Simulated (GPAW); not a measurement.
# FeBiO3: what the settings do to the optical spectrum, part 2 of 2

Settings are changed, step by step, from a base run on FeBiO3.

GPAW 26.7.0; DFT, PBE, plane-wave PAW (GPAW data sets), scalar-relativistic, RPA, optical limit.

So far. Step 4 (Dielectric function, RPA): The Im ε (E ∥ x) has a distinct peak at 3.22 eV.  Step 7 (Broadening, 0.3 eV): The centre of weight of the strongest loss peak goes from 9.44 to 9.40 eV, at about the same cost with the bands' step included (this step alone took 72 s, against 75 s). The two runs hold different numbers of directions, so their times don't compare closely.

## Step 8: Coarser mesh, 6×6×6

A change of the response mesh tests the sum over the zone.

This step: DFT, PBE, plane-wave PAW (GPAW data sets), scalar-relativistic, bands at fixed density (GPAW 26.7.0).

Contents of nscf.py:

```python
from ase.dft.bandgap import bandgap
from gpaw import GPAW, FermiDirac

calc = GPAW('gs.gpw').fixed_density(kpts={'size': (6, 6, 6), 'gamma': True}, nbands=56, convergence={'bands': 50},
                                    occupations=FermiDirac(0.05), txt='nscf.txt')
print('gap (eV)', bandgap(calc, output=None)[0])
print('direct gap (eV)', bandgap(calc, direct=True, output=None)[0])
calc.write('full.gpw', mode='all')
```

On the command line:

```
> OMP_NUM_THREADS=1 python nscf.py
```

Numbers of over 12 decimals in the logs are rounded to 6 here.

The program printed:

```text
Diagonalizing LCAO Hamiltonian
Converting LCAO to pw mode
convergence criteria:
- Maximum integral of absolute [eigenst]ate change: 4e-08 eV^2 / valence electron
maximum number of iterations: 150

SCF iterations
|iter     |      energy | eigst |  dens |  magmom |
|iter:   1||             | +3.06 |       |  +3.4886|
|iter:   2||             | +1.92 |       |  +3.4886|
|iter:   3||             | +0.78 |       |  +3.4886|
[...]
|iter:  14||             | -6.84 |       |  +3.4886|
|iter:  15||             | -7.25 |       |  +3.4886|
|iter:  16||             | -7.53c|       |  +3.4886|
SCF steps: 16
  __  _  _
 | _ |_)|_||  |
 |__||  | ||/\| - 26.7.0

Versions:
  Python: 3.12.14
  ASE:    3.29.0
  Numpy:  2.5.5
  Scipy:  1.18.1
  Libxc:  7.0.0

Input parameters:
  mode=PW(ecut=400.0),
  convergence={'bands': 50},
  gpts=array([20, 20, 20]),
  kpts=MonkhorstPack(size=(6, 6, 6), gamma=True),
  maxiter=150,
  nbands=56,
  occupations=Occupations(name='fermi-dirac', width=0.05, fixmagmom=False),
  parallel={},
  xc=XC(name='PBE')

--- standard output ---
gap (eV) 0.0
direct gap (eV) 0.0
```

Elapsed: 3 min, on 1 thread of Arm Neoverse V2, shared host; peak memory 0.33 GiB.

## Step 9: Dielectric function on the coarser mesh, 6×6×6

This step: DFT, PBE, plane-wave PAW (GPAW data sets), scalar-relativistic, RPA, optical limit (GPAW 26.7.0).

Contents of df.py:

```python
from gpaw.response.df import DielectricFunction

df = DielectricFunction('full.gpw', frequencies={'type': 'nonlinear', 'domega0': 0.03, 'omega2': 8},
                        ecut=80,
                        eta=0.1,
                        nbands=50,
                        rate=0.05,
                        txt='df.txt')
for direction in ['x']:
    df.get_dielectric_function(xc='RPA', direction=direction, filename=f'df_{direction}.csv')
```

On the command line:

```
> OMP_NUM_THREADS=1 python df.py
```

The program printed:

```text
Using integrator: PointIntegrator
NonLinearFrequencyDescriptor(from 0.000 to 53.918 eV, 475 points)
Nonperiodic BCs:  [False False False]
Using integrator: PointIntegrator
NonLinearFrequencyDescriptor(from 0.000 to 53.918 eV, 475 points)
Nonperiodic BCs:  [False False False]
Using integrator: PointIntegrator

Calculating chi0 body with:
    Ground state adapter containing:
    Number of spins: 2
    Number of kpoints: 216
    Number of irreducible kpoints: 68
    Number of completely occupied states: 18
    Number of partially occupied states: 24

[...]
Integral kind: spectral function wings

Calculating drude chi0 with:
    Number of frequency points:475
    Plasma frequency decay rate: 0.05 eV

    Ground state adapter containing:
    Number of spins: 2
    Number of kpoints: 216
    Number of irreducible kpoints: 68
    Number of completely occupied states: 18
    Number of partially occupied states: 24

Symmetries of q_c:
    Direct symmetries (Uq -> q): 4
    Indirect symmetries (TUq -> q): 0
In total 4 allowed symmetries.

68 groups of equivalent kpoints. 68.518519% reduction.

Integral kind: intraband
Plasma frequency:
[[4.34+0.j 0.  +0.j 0.  +0.j]
 [0.  +0.j 4.34-0.j 0.04+0.j]
 [0.  +0.j 0.04+0.j 4.47+0.j]]
```

Wall time 33 s (1 thread); peak memory 0.48 GiB.

Numbers from this step:

| Quantity | Value |
| --- | --- |
| centre of weight of the strongest loss peak in the window | 9.440 eV |

The sum runs over mesh points 0.26 Å⁻¹ apart with no interpolation, so peaks are partly noise of the mesh, and the Drude plasma energy, a sum over the Fermi surface, isn't converged.

The Im ε has structure finer than the step of the table below, so its rows give means over 0.5 eV, whole bins alone (the curve runs from 0.305 to 15.0 eV). Peaks (eV: height): base run 3.22: 12.1; dielectric function on the coarser mesh, 6×6×6 0.98: 17.4, 3.30: 14.5, 5.03: 9.93.

The runs together. The Im ε by photon energy; means over each step:

```
photon energy (eV)  base run  dielectric function on the coarser mesh, 6×6×6
               1.0      12.7                                            13.4
               1.5      4.91                                            5.78
               2.0      3.45                                            3.34
               2.5      8.42                                            7.94
               3.0      11.3                                            11.2
               3.5      10.4                                            12.3
               4.0      10.0                                            9.15
               4.5      7.20                                            6.49
               5.0      7.40                                            8.48
               5.5      7.24                                            7.26
               6.0      7.06                                            6.06
               6.5      4.87                                            5.40
               7.0      3.40                                            3.46
               7.5      2.41                                            2.24
               8.0      1.45                                            1.44
               8.5     0.959                                           0.978
               9.0     0.789                                           0.741
               9.5     0.576                                           0.627
              10.0     0.517                                           0.518
              10.5     0.741                                           0.820
              11.0      1.26                                            1.12
              11.5      1.70                                            1.53
              12.0      1.76                                            2.16
              12.5      2.17                                            2.29
              13.0      1.82                                            1.62
              13.5      1.66                                            1.55
              14.0      1.82                                            1.86
              14.5      1.98                                            1.98
```

The centre of weight of the strongest loss peak stays at 9.44 eV, in 47 % of the base run's time with the bands' step included (this step alone took 33 s, against 75 s). The two runs hold different numbers of directions, so their times don't compare closely.

## Step 10: Cost and result

Missteps, static runs and runs along another axis are left out of this table.

Times include the step that made the bands; memory is that of the last step alone.

Times are for 1 thread of Arm Neoverse V2, shared host. The runs compared:

```
no.                                             run  centre of weight of the strongest loss peak in the window (eV)     time  memory (GiB)
  1                        dielectric function, RPA                                                           9.441  7.5 min           0.5
  2                              broadening, 0.3 eV                                                           9.397  7.4 min           0.5
  3  dielectric function on the coarser mesh, 6×6×6                                                           9.440  3.5 min          0.48
```

## Step 11: Outcome

| Property | Result |
| --- | --- |
| centre of weight of the strongest loss peak in the window, first axis | 9.44 eV |

The centre of weight of the loss peak changes by under 1 % in “broadening, 0.3 eV” and “dielectric function on the coarser mesh, 6×6×6”. The carriers' damping of 0.05 eV is typed, not computed; it shapes the response at the lowest energies. Spin-orbit coupling is left out although heavy atoms are present. The magnetic state comes from one start and need not be the lowest. In this version of GPAW the matrix elements of the optical limit are incomplete, which can lower ε − 1 by up to a tenth where first-row anions or d states rule, and shift it by more in d metals. GPAW's carrier term has the form −ωp²/(ω + i·rate)², which damps like twice the rate and fails at low energy, so the curves leave the lowest energies out. In the base run the sum runs over mesh points 0.20 Å⁻¹ apart with no interpolation, so peaks are partly noise of the mesh, and the Drude plasma energy, a sum over the Fermi surface, isn't converged.

[Machine, clock and banner lines and Python warnings are left out of the logs.]

[Logs are printed without paths, hosts, clocks, repeated set-up lines and the standing remarks that a program may print on its own settings, such as how far it seeks lower states.]

[Hosts, paths, dates, database ids (printed as entryN), source tags and the programs' standing remarks are cut or masked in the printed files.]
